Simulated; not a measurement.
# Mg2Ge (Fm-3m) under biaxial strain in the (111) plane, part 2 of 2

Wanted: the shifts of the zone-centre modes of Mg2Ge (Fm-3m) with strain.

DFT PBEsol, scalar-relativistic, plane waves, PAW; PAW set soft_1.

So far, highest optical mode at the zone centre (no LO-TO term) (cm⁻¹): step 4 (modes at rest) 255.

The database entry behind the starting cell differs from later determinations by our own check (0.1 to 0.3 % short, probably kX units), so it need not match the best structure at ambient conditions.

### Step 5. Relaxation of a member: biaxial strain of +4 % in the (111) plane

The cell takes a biaxial strain of +4 % in the (111) plane. The strained lengths are held, while the rest of the cell and the atoms relax.

The input, input.yaml:

```yaml
crystal:
  lattice:
    - [-0.110396105, 3.1988302677, 3.1988302677]
    - [3.1988302677, -0.110396105, 3.1988302677]
    - [3.1988302677, 3.1988302677, -0.110396105]
  atoms:
    - { symbol: Mg, position: [0.2512095799, 0.2512095799, 0.2512095799] }
    - { symbol: Mg, position: [0.7487904201, 0.7487904201, 0.7487904201] }
    - { symbol: Ge, position: [0.0, 0.0, 0.0] }
  conventional_axes: [[-1, 1, 0], [0, -1, 1], [1, 1, 1]]
kpoints:
  mp_grid: { grid: [12, 12, 12] }
hamiltonian:
  xc: pbesol
  pseudopotentials: { kind: paw, paw: { folder: soft_1 }, xc_functional: pbe }
scf:
  occupations: { method: gaussian, width: 0.01 }
output:
  forces: true
  stress: true
  eigenvalues: true
relax:
  adjacent_minimum: "off"
  f_tol: 0.001
  max_steps: 60
  cell: { stress_tol: 0.01, fix: [a, b, gamma] }
```

Started as:

```console
$ dft run input.yaml --threads 4 --pin off --max-ram 10240MiB --backend cpu --events-out ev --progress --plain --runs-dir out
```

Numbers of over 12 decimals in the logs are rounded to 6 here.

Log:

```text
[...]
Crystal: 3 atoms, lattice volume = 68.852 Å³
Basis set: ecut = 420 eV, 1351 PW (Γ), exchange–correlation on 64×64×64 points (8 copies of the dense FFT grid, shifted against one another)
Bands: 21, of which v1, the nominal top of the filled ones, is band 17 counted from 1 (16 counted from 0)
Symmetry: 12 space group operations
[...]
k-points: 189 of 1728
[...]
--- Relaxed structure (4 steps of the walk, 4 accepted, 1 SCFs on fresh bases) ---
[...]
cell:  # Å, volume = 68.5720 Å³
    - [-0.118908, 3.190318, 3.190318]
    - [3.190318, -0.118908, 3.190318]
    - [3.190318, 3.190318, -0.118908]
  atoms:
    - { symbol: Mg, position: [0.251676, 0.251676, 0.251676] }
    - { symbol: Mg, position: [0.748324, 0.748324, 0.748324] }
    - { symbol: Ge, position: [0, 1.3335314230818947e-19, 0] }
[key lines of the parts left out:]
SCF converged after 5 iterations
Free energy (F): -8078.392015 eV
Fermi energy:    6.347868 eV
P = ⅓ Tr σ = -2.7379 GPa (-27.379 kbar)
```

Elapsed: 9.5 s, on 4 threads of AMD EPYC 9R14 (Zen 4), shared host; peak memory 0.64 GiB; 35 s of CPU time.

Step by step:

```csv
step,energy less that of the first step (eV),largest force component (eV/Å),pressure (GPa),volume (Å³)
1,0.0000,0.0086,-2.91,68.85
2,-0.0003,0.0147,-2.70,68.49
3,-0.0004,0.0023,-2.75,68.59
4,-0.0004,0.0004,-2.74,68.57
5*,-0.0004,0.0004,-2.74,68.57
```

Relaxation steps marked * repeat the geometry before them on a plane-wave basis chosen anew for their cell, so energy and pressure can jump there.

Forces are held to the 12 operations that the run works with; a distortion that breaks them can't arise in this run.

```csv
"conventional cell, symmetrised",before,after,change
a (Å),4.680,4.680,-0.0 %
b (Å),4.680,4.680,-0.0 %
c (Å),10.890,10.846,-0.4 %
volume (Å³/atom),22.95,22.86,-0.4 %
```

Final coordinates:

```
Mg Ge
1.0
    -0.11891    3.19032    3.19032
     3.19032   -0.11891    3.19032
     3.19032    3.19032   -0.11891
Mg Ge
2 1
Direct
  0.25168 0.25168 0.25168
  0.74832 0.74832 0.74832
  0.00000 0.00000 0.00000
```

This step gave:

```
pressure          : -2.738 GPa
volume per atom   : 22.86 Å³
gap on the k-mesh : 0 eV
```

The largest force component left is 0.35 meV/Å.

### Step 6. Modes of this member: biaxial strain of +4 % in the (111) plane

The zone-centre modes follow for biaxial strain of +4 % in the (111) plane.

input.yaml, the sections that differ from step 5:

```yaml
crystal:
  lattice:
    - [-0.1189083688, 3.1903180039, 3.1903180039]
    - [3.1903180039, -0.1189083688, 3.1903180039]
    - [3.1903180039, 3.1903180039, -0.1189083688]
  atoms:
    - { symbol: Mg, position: [0.2516763443, 0.2516763443, 0.2516763443] }
    - { symbol: Mg, position: [0.7483236557, 0.7483236557, 0.7483236557] }
    - { symbol: Ge, position: [0.0, 0.0, 0.0] }
output:
  eigenvalues: true
phonons:
  method: dfpt
# kpoints, hamiltonian, scf: as in step 5
# relax: removed
```

Log:

```text
[...]
Crystal: 3 atoms, lattice volume = 68.572 Å³
Basis set: ecut = 420 eV, 1339 PW (Γ), exchange–correlation on 64×64×64 points (8 copies of the dense FFT grid, shifted against one another)
Bands: 21, of which v1, the nominal top of the filled ones, is band 17 counted from 1 (16 counted from 0)
Symmetry: 12 space group operations
k-points: 476 of 1728 (irreducible under 2 space group operations, time reversal used)
[...]
SCF iter   1: F=—  HF=-8078.476631 eV  |F-HF|=—  |Δ(HF+E_count)|=         —  Δρ=3.13e-2  dr2=5.52e-1  ethr=3.10e-3  ⟨swp⟩=6.0  Hψ=44535  notcnv=0
[...]
SCF iter   9: F=-8078.392015 eV  HF=-8078.392015 eV  |F-HF|=1.82e-12  |Δ(HF+E_count)|=  7.28e-12  Δρ=4.07e-8  dr2=4.93e-13  ethr=1.00e-12  ⟨swp⟩=5.4  Hψ=40942  notcnv=0
SCF 1 converged in 9 iterations: F = -8078.392015 eV  dr2 = 4.93e-13
[...]
DFPT response loops at Γ: preconditioner auto → Kerker (q_TF=auto, 2.427 Å⁻¹) (partly filled bands, converged f_vac=0.026); β = 1.00, the filter's whole step (`scf.mixing.beta` (0.50) is not read by the response loops under this deck's `scf.mixing.preconditioner`; to damp them name `kerker` or `kerker_dos`, under which they read `scf.mixing.beta`, and type it under 1.00, their step now; both keys bind the ground state too); Broyden in place of MSR1
SCF converged after 9 iterations
Free energy (F): -8078.392015 eV
[...]
Internal energy: -8078.391997 eV  (E = F + TS)
E sigma→0 (E₀):  -8078.392006 eV
Entropy (-TS):   -0.000018 eV (-0.006 meV/atom)
Fermi energy:    6.347868 eV
[...]
--- Band table (eV; the first three rows and the last of 476) ---
  k-point 0: bands = [... 13 lower, -3.2394, 6.2065, 6.2065, 6.4417, 6.9053, 8.8035, 8.8035, 9.5407]
  k-point 1: bands = [... 13 lower, -3.1864, 5.3960, 6.1427, 6.3448, 7.4792, 8.9351, 8.9972, 9.6082]
  k-point 2: bands = [... 13 lower, -3.0320, 4.3001, 5.9947, 6.1688, 7.6803, 9.2211, 9.5921, 9.8786]
  k-point 475: bands = [... 13 lower, -1.9657, 1.7278, 5.3960, 5.3960, 6.7415, 8.7099, 8.7099, 10.5747]
[...]
ASR residual: 4.295e-5 → 0.000e0 eV/Å²; symmetrization residual: 6.964e-6 eV/Å²
  ASR residual per site (eV/Å²): 4.30e-5 4.30e-5 3.38e-6
  Γ frequencies (cm⁻¹): 0.00 0.00 0.00 176.44 176.44 222.32 230.13 230.13 243.02
[...]
```

The job ended after 27 s (4 threads; peak memory 2 GiB).

This step gave:

| Property | Result |
| --- | --- |
| sum-rule residual before enforcement | 4.30e-5 eV/Å² |
| point group | -3m |
| highest optical mode at the zone centre (no LO-TO term) | 243.0 cm⁻¹ |
| lowest optical zone-centre mode | 176.4 cm⁻¹ |

Without the LO-TO term. Patterns of degenerate modes are one choice out of their space. Modes at Γ, with each element's share of the kinetic energy:

```csv
mode,frequency (cm⁻¹),symmetry,Mg %,Ge %
1,0.0,acoustic,40,60
2,0.0,acoustic,40,60
3,0.0,acoustic,40,60
4,176.4,Eu,60,40
5,176.4,Eu,60,40
6,222.3,A2u,60,40
7,230.1,Eg,100,0
8,230.1,Eg,100,0
9,243.0,A1g,100,0
```

Displacements in mode 4 (176.4 cm⁻¹), the largest set to 1:
```
Mg1  0.28  0.72 -1.00
Mg2  0.28  0.72 -1.00
Ge3 -0.19 -0.48  0.67
```

Displacements in mode 7 (230.1 cm⁻¹), the largest set to 1:
```
Mg1  0.05  0.95 -1.00
Mg2 -0.05 -0.95  1.00
Ge3  0.00  0.00  0.00
```

The lowest optical mode is real, 176 cm⁻¹, and the highest lies at 243.0 cm⁻¹.

Between step 4 and this run (strain 4 %) the value for the highest optical mode at the zone centre (no LO-TO term) moves from 255 cm⁻¹ to 243 cm⁻¹ (-5 %).

### Step 7. A member of the series: biaxial strain of -4 % in the (111) plane

The cell takes a biaxial strain of -4 % in the (111) plane. The strained lengths are held, while the rest of the cell and the atoms relax.

input.yaml, the sections that differ from step 6:

```yaml
crystal:
  lattice:
    - [0.1135636247, 3.1682341224, 3.1682341224]
    - [3.1682341224, 0.1135636247, 3.1682341224]
    - [3.1682341224, 3.1682341224, 0.1135636247]
  atoms:
    - { symbol: Mg, position: [0.2487027383, 0.2487027383, 0.2487027383] }
    - { symbol: Mg, position: [0.7512972617, 0.7512972617, 0.7512972617] }
    - { symbol: Ge, position: [0.0, 0.0, 0.0] }
  conventional_axes: [[-1, 1, 0], [0, -1, 1], [1, 1, 1]]
output:
  forces: true
  stress: true
  eigenvalues: true
relax:
  adjacent_minimum: "off"
  f_tol: 0.001
  max_steps: 60
  cell: { stress_tol: 0.01, fix: [a, b, gamma] }
# kpoints, hamiltonian, scf: as in step 6
# phonons: removed
```

Log:

```text
[...]
Crystal: 3 atoms, lattice volume = 60.185 Å³
Basis set: ecut = 420 eV, 1183 PW (Γ), exchange–correlation on 60×60×60 points (8 copies of the dense FFT grid, shifted against one another)
Bands: 21, of which v1, the nominal top of the filled ones, is band 17 counted from 1 (16 counted from 0)
Symmetry: 12 space group operations
[...]
k-points: 189 of 1728
[...]
--- Relaxed structure (4 steps of the walk, 4 accepted, 1 SCFs on fresh bases) ---
[...]
cell:  # Å, volume = 60.5166 Å³
    - [0.125396, 3.180067, 3.180067]
    - [3.180067, 0.125396, 3.180067]
    - [3.180067, 3.180067, 0.125396]
  atoms:
    - { symbol: Mg, position: [0.248174, 0.248174, 0.248174] }
    - { symbol: Mg, position: [0.751826, 0.751826, 0.751826] }
    - { symbol: Ge, position: [0, 0, 0] }
[key lines of the parts left out:]
SCF converged after 6 iterations
Free energy (F): -8078.374895 eV
Fermi energy:    7.546151 eV
P = ⅓ Tr σ = 3.9117 GPa (39.117 kbar)
```

It took 8.3 s on 4 threads; peak memory 0.59 GiB; 30 s of CPU time.

Relaxation path:

```csv
step,energy less that of the first step (eV),largest force component (eV/Å),pressure (GPa),volume (Å³)
1,0.0000,0.0165,4.28,60.19
2,-0.0005,0.0162,3.84,60.56
3,-0.0007,0.0017,3.92,60.51
4,-0.0007,0.0001,3.91,60.52
5*,-0.0007,0.0001,3.91,60.52
```

Relaxation steps marked * repeat the geometry before them on a plane-wave basis chosen anew for their cell, so energy and pressure can jump there.

The run keeps the 12 symmetry operations that it works with, so distortions that break them were not tested.

```csv
"conventional cell, symmetrised",before,after,change
a (Å),4.320,4.320,-0.0 %
b (Å),4.320,4.320,-0.0 %
c (Å),11.172,11.233,+0.6 %
volume (Å³/atom),20.06,20.17,+0.6 %
```

Final coordinates:

```xyz
3
Lattice="0.1254 3.1801 3.1801 3.1801 0.1254 3.1801 3.1801 3.1801 0.1254" Properties=species:S:1:pos:R:3 pbc="T T T"
Mg    1.6095    1.6095    1.6095
Mg    4.8760    4.8760    4.8760
Ge    0.0000    0.0000    0.0000
```

This step gave:

```yaml
pressure: 3.912 GPa
volume_per_atom: 20.17 Å³
```

The largest force component left is 0.11 meV/Å.

### Step 8. Zone-centre modes of the member: biaxial strain of -4 % in the (111) plane

The zone-centre modes follow for biaxial strain of -4 % in the (111) plane.

input.yaml, the sections that differ from step 7:

```yaml
crystal:
  lattice:
    - [0.1253964202, 3.1800669179, 3.1800669179]
    - [3.1800669179, 0.1253964202, 3.1800669179]
    - [3.1800669179, 3.1800669179, 0.1253964202]
  atoms:
    - { symbol: Mg, position: [0.2481736177, 0.2481736177, 0.2481736177] }
    - { symbol: Mg, position: [0.7518263823, 0.7518263823, 0.7518263823] }
    - { symbol: Ge, position: [0.0, 0.0, 0.0] }
output:
  eigenvalues: true
phonons:
  method: dfpt
# kpoints, hamiltonian, scf: as in step 7
# relax: removed
```

Log:

```text
[...]
Crystal: 3 atoms, lattice volume = 60.517 Å³
Basis set: ecut = 420 eV, 1207 PW (Γ), exchange–correlation on 64×64×64 points (8 copies of the dense FFT grid, shifted against one another)
Bands: 21, of which v1, the nominal top of the filled ones, is band 17 counted from 1 (16 counted from 0)
Symmetry: 12 space group operations
k-points: 476 of 1728 (irreducible under 2 space group operations, time reversal used)
[...]
k-point 2: bands = [... 13 lower, -2.3521, 5.6151, 6.9750, 7.3058, 9.1296, 10.6281, 11.0786, 11.6641]
  k-point 475: bands = [... 13 lower, -1.4003, 2.2329, 6.9544, 6.9544, 9.1920, 10.6345, 10.6345, 12.7860]
[...]
ASR residual: 6.228e-5 → 0.000e0 eV/Å²; symmetrization residual: 2.187e-6 eV/Å²
  ASR residual per site (eV/Å²): 6.23e-5 6.23e-5 8.29e-6
  Γ frequencies (cm⁻¹): 0.00 0.00 0.00 210.89 254.92 254.92 256.93 268.53 268.53
[...]
[key lines of the parts left out:]
SCF converged after 10 iterations
Free energy (F): -8078.374895 eV
Fermi energy:    7.546151 eV
```

It took 24 s on 4 threads; peak memory 1.8 GiB; 88 s of CPU time.

This step gave:

- sum-rule residual before enforcement: 6.23e-5 eV/Å²
- highest optical mode at the zone centre (no LO-TO term): 268.5 cm⁻¹
- lowest optical zone-centre mode: 210.9 cm⁻¹

Without the LO-TO term. Patterns of degenerate modes are one choice out of their space. Modes at Γ, with each element's share of the kinetic energy:

```csv
mode,frequency (cm⁻¹),symmetry,Mg %,Ge %
1,0.0,acoustic,40,60
2,0.0,acoustic,40,60
3,0.0,acoustic,40,60
4,210.9,A2u,60,40
5,254.9,Eu,60,40
6,254.9,Eu,60,40
7,256.9,A1g,100,0
8,268.5,Eg,100,0
9,268.5,Eg,100,0
```

The lowest optical mode is real, 211 cm⁻¹, and the highest lies at 268.5 cm⁻¹.

Between step 4 and this run (strain -4 %) the value for the highest optical mode at the zone centre (no LO-TO term) moves from 255 cm⁻¹ to 269 cm⁻¹ (+5 %).

### Step 9. All members side by side

The members are set side by side, also those not shown above.

Stress is positive in compression; energies are extrapolated to zero smearing, and E0 is that at rest; the edges not held and the atoms are relaxed in each cell; all runs use 12×12×12 k points and Gaussian smearing of 0.01 eV. State of the crystal along the series:

```csv
strain (%),in-plane stress (GPa),free strain along [111] (%),E - E0 (meV/atom),gap on mesh (eV)
-4,5.868,1.911,29.61,0
-3,4.261,1.353,16.24,0
-2,2.717,0.8834,7.058,0
-1,1.312,0.4271,1.73,0.03205
0,0.005096,0,0,0.08256
1,-1.188,-0.4043,1.619,0.03937
2,-2.262,-0.8177,6.315,0
3,-3.241,-1.204,13.83,0
4,-4.11,-1.605,23.89,0
```

Optical modes are counted from below at rest and tracked from member to member by their patterns, and modes that stay within 0.3 cm⁻¹ of each other stand once; labels, where given, are those at rest, then, where named, those of the strained cell; the edges not held and the atoms are relaxed in each cell; all runs use 12×12×12 k points and Gaussian smearing of 0.01 eV. Optical modes along the series:

```csv
strain (%),optical mode 1 T1u to Eu pair part (cm⁻¹),optical mode 2 T1u to A2u single part (cm⁻¹),optical mode 3 T2g to Eg pair part (cm⁻¹),optical mode 4 T2g to A1g single part (cm⁻¹)
-4,254.9,210.9,268.5,256.9
-3,245.4,212.1,270.8,266.1
-2,235.6,213.2,266.4,260.6
-1,225.7,214.4,261.4,258.7
0,215.8,215.8,255.4,255.4
1,205.9,217.2,249.1,252
2,196.1,219,242,248.7
3,186.2,220.6,235.2,242.9
4,176.4,222.3,230.1,243
```

Value and slope at zero strain of a cubic (a lower polynomial where under five rows exist) through the rows within 2 % of rest. Slopes at rest:

```csv
mode,frequency (cm⁻¹),shift per percent of strain (cm⁻¹),shift per GPa of compressive stress (cm⁻¹)
optical mode 1 T1u to Eu pair part,215.8,-9.91,7.92
optical mode 2 T1u to A2u single part,215.8,1.39,-1.11
optical mode 3 T2g to Eg pair part,255.5,-6.15,4.92
optical mode 4 T2g to A1g single part,255.5,-3.47,2.78
```

### Step 10. Results

| Quantity | Value |
| --- | --- |
| members | 9 |
| highest optical mode at the zone centre (no LO-TO term), at rest | 255.4 cm⁻¹ |
| biaxial modulus in the (111) plane | 125 GPa |
| optical mode 1 T1u to Eu pair part, shift per percent | -9.91 cm⁻¹ |
| optical mode 2 T1u to A2u single part, shift per percent | 1.39 cm⁻¹ |
| optical mode 3 T2g to Eg pair part, shift per percent | -6.15 cm⁻¹ |
| optical mode 4 T2g to A1g single part, shift per percent | -3.47 cm⁻¹ |

**Reading.** The stress changes by 1.25 GPa for each percent, a biaxial modulus of 125 GPa in the (111) plane. For each percent the free edge responds with -0.41 %. The strain lowers the symmetry: the level at 255.4 cm⁻¹ splits, into 268.5 and 256.9 cm⁻¹ at -4 %. Within 2 % of rest optical mode 4 T2g to A1g single part bends away from a straight line, so a single slope holds only near rest. The fastest shift in the table of slopes is -9.9 cm⁻¹ for each percent (optical mode 1 T1u to Eu pair part), or 7.9 cm⁻¹ for each GPa of compressive stress. For small strain, the measured shift of a line that Raman or infrared light can see, divided by its slope, estimates the stress, if the state of stress is of this kind. These are harmonic frequencies at zero temperature: anharmonic shifts, linewidths and thermal expansion are left out. With no gap, or one that is small against the smearing, the frequencies hang on the k mesh and the smearing, most of all near Kohn anomalies. The PAW files were made for PBE; the program adapts parts of them to the functional of the run, but their partial waves stay those of PBE, an approximation that was not tested in this session. Only the zone centre was solved, so an instability at another wavevector cannot show here.

[Logs are printed without paths, hosts, clocks, repeated set-up lines and the standing remarks that a program may print on its own settings, such as how far it seeks lower states.]

[Hosts, paths, dates, database ids (printed as entryN), source tags and the programs' standing remarks are cut or masked in the printed files.]
